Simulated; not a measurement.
Planning a run of the program on Sr2GaSbO6 (I4/m). The input:

```yaml
crystal:
  lattice:
    - [-2.797294, 2.797294, 4.052986]
    - [2.797294, -2.797294, 4.052986]
    - [2.797294, 2.797294, -4.052986]
  atoms:
    - { symbol: Sr, position: [0.75, 0.25, 0.5] }
    - { symbol: Sr, position: [0.25, 0.75, 0.5] }
    - { symbol: Ga, position: [0.0, 0.0, 0.0] }
    - { symbol: Sb, position: [0.5, 0.5, 0.0] }
    - { symbol: O, position: [0.791948, 0.708613, 0.500561] }
    - { symbol: O, position: [0.291387, 0.791948, 0.083335] }
    - { symbol: O, position: [0.708613, 0.208052, 0.916665] }
    - { symbol: O, position: [0.208052, 0.291387, 0.499439] }
    - { symbol: O, position: [0.747908, 0.747908, 0.0] }
    - { symbol: O, position: [0.252092, 0.252092, 0.0] }
kpoints:
  mp_grid: { grid: [4, 4, 4] }
hamiltonian:
  xc: lda
  pseudopotentials: { kind: paw, paw: { folder: soft_1 }, xc_functional: pbe }
scf:
  occupations: { method: fixed }
gw:
  n_empty_bands: 582
  ecut_chi: 160.0
  qp_bands: [v3, c3]
  qp_kpoints: band_edges
  screening: { model: contour_deformation }
```

```sh
dft run input.yaml --threads 2 --pin off --max-ram 92160MiB --backend cuda --events-out ev --progress --plain --runs-dir out --devices 1 --max-vram 13GiB
```

Q: How long will it take on 1 × NVIDIA H100 80GB HBM3 (shared by 6 runs) with 2 threads of AMD EPYC 7R13 (Zen 3), shared host, and how much memory?

It took 44 s; on shared hardware allow 22 s to 89 s. Peak host memory was 2.6 GiB. The sizes that set the cost: 2469 plane waves a state, 14 irreducible k points, 624 bands summed, 577 plane waves in the screening and 10 SCF cycles.

The screening grows as filled bands × empty bands × pairs of k points, times the square of the screening basis for the matrix.

[Paths, hosts, dates, memory and timing lines, banners, echoed tables and standing remarks are left out of the program output.]

[Logs are printed without paths, hosts, clocks, repeated set-up lines and the standing remarks that a program may print on its own settings, such as how far it seeks lower states.]

[Runs of the session that timed out or met a known fault of the program may be left out.]

[Cells called generated may have been cut or substituted from an entry of the Crystallography Open Database or the Materials Project.]

[Hosts, paths, dates, database ids (printed as entryN), source tags and the programs' standing remarks are cut or masked in the printed files.]
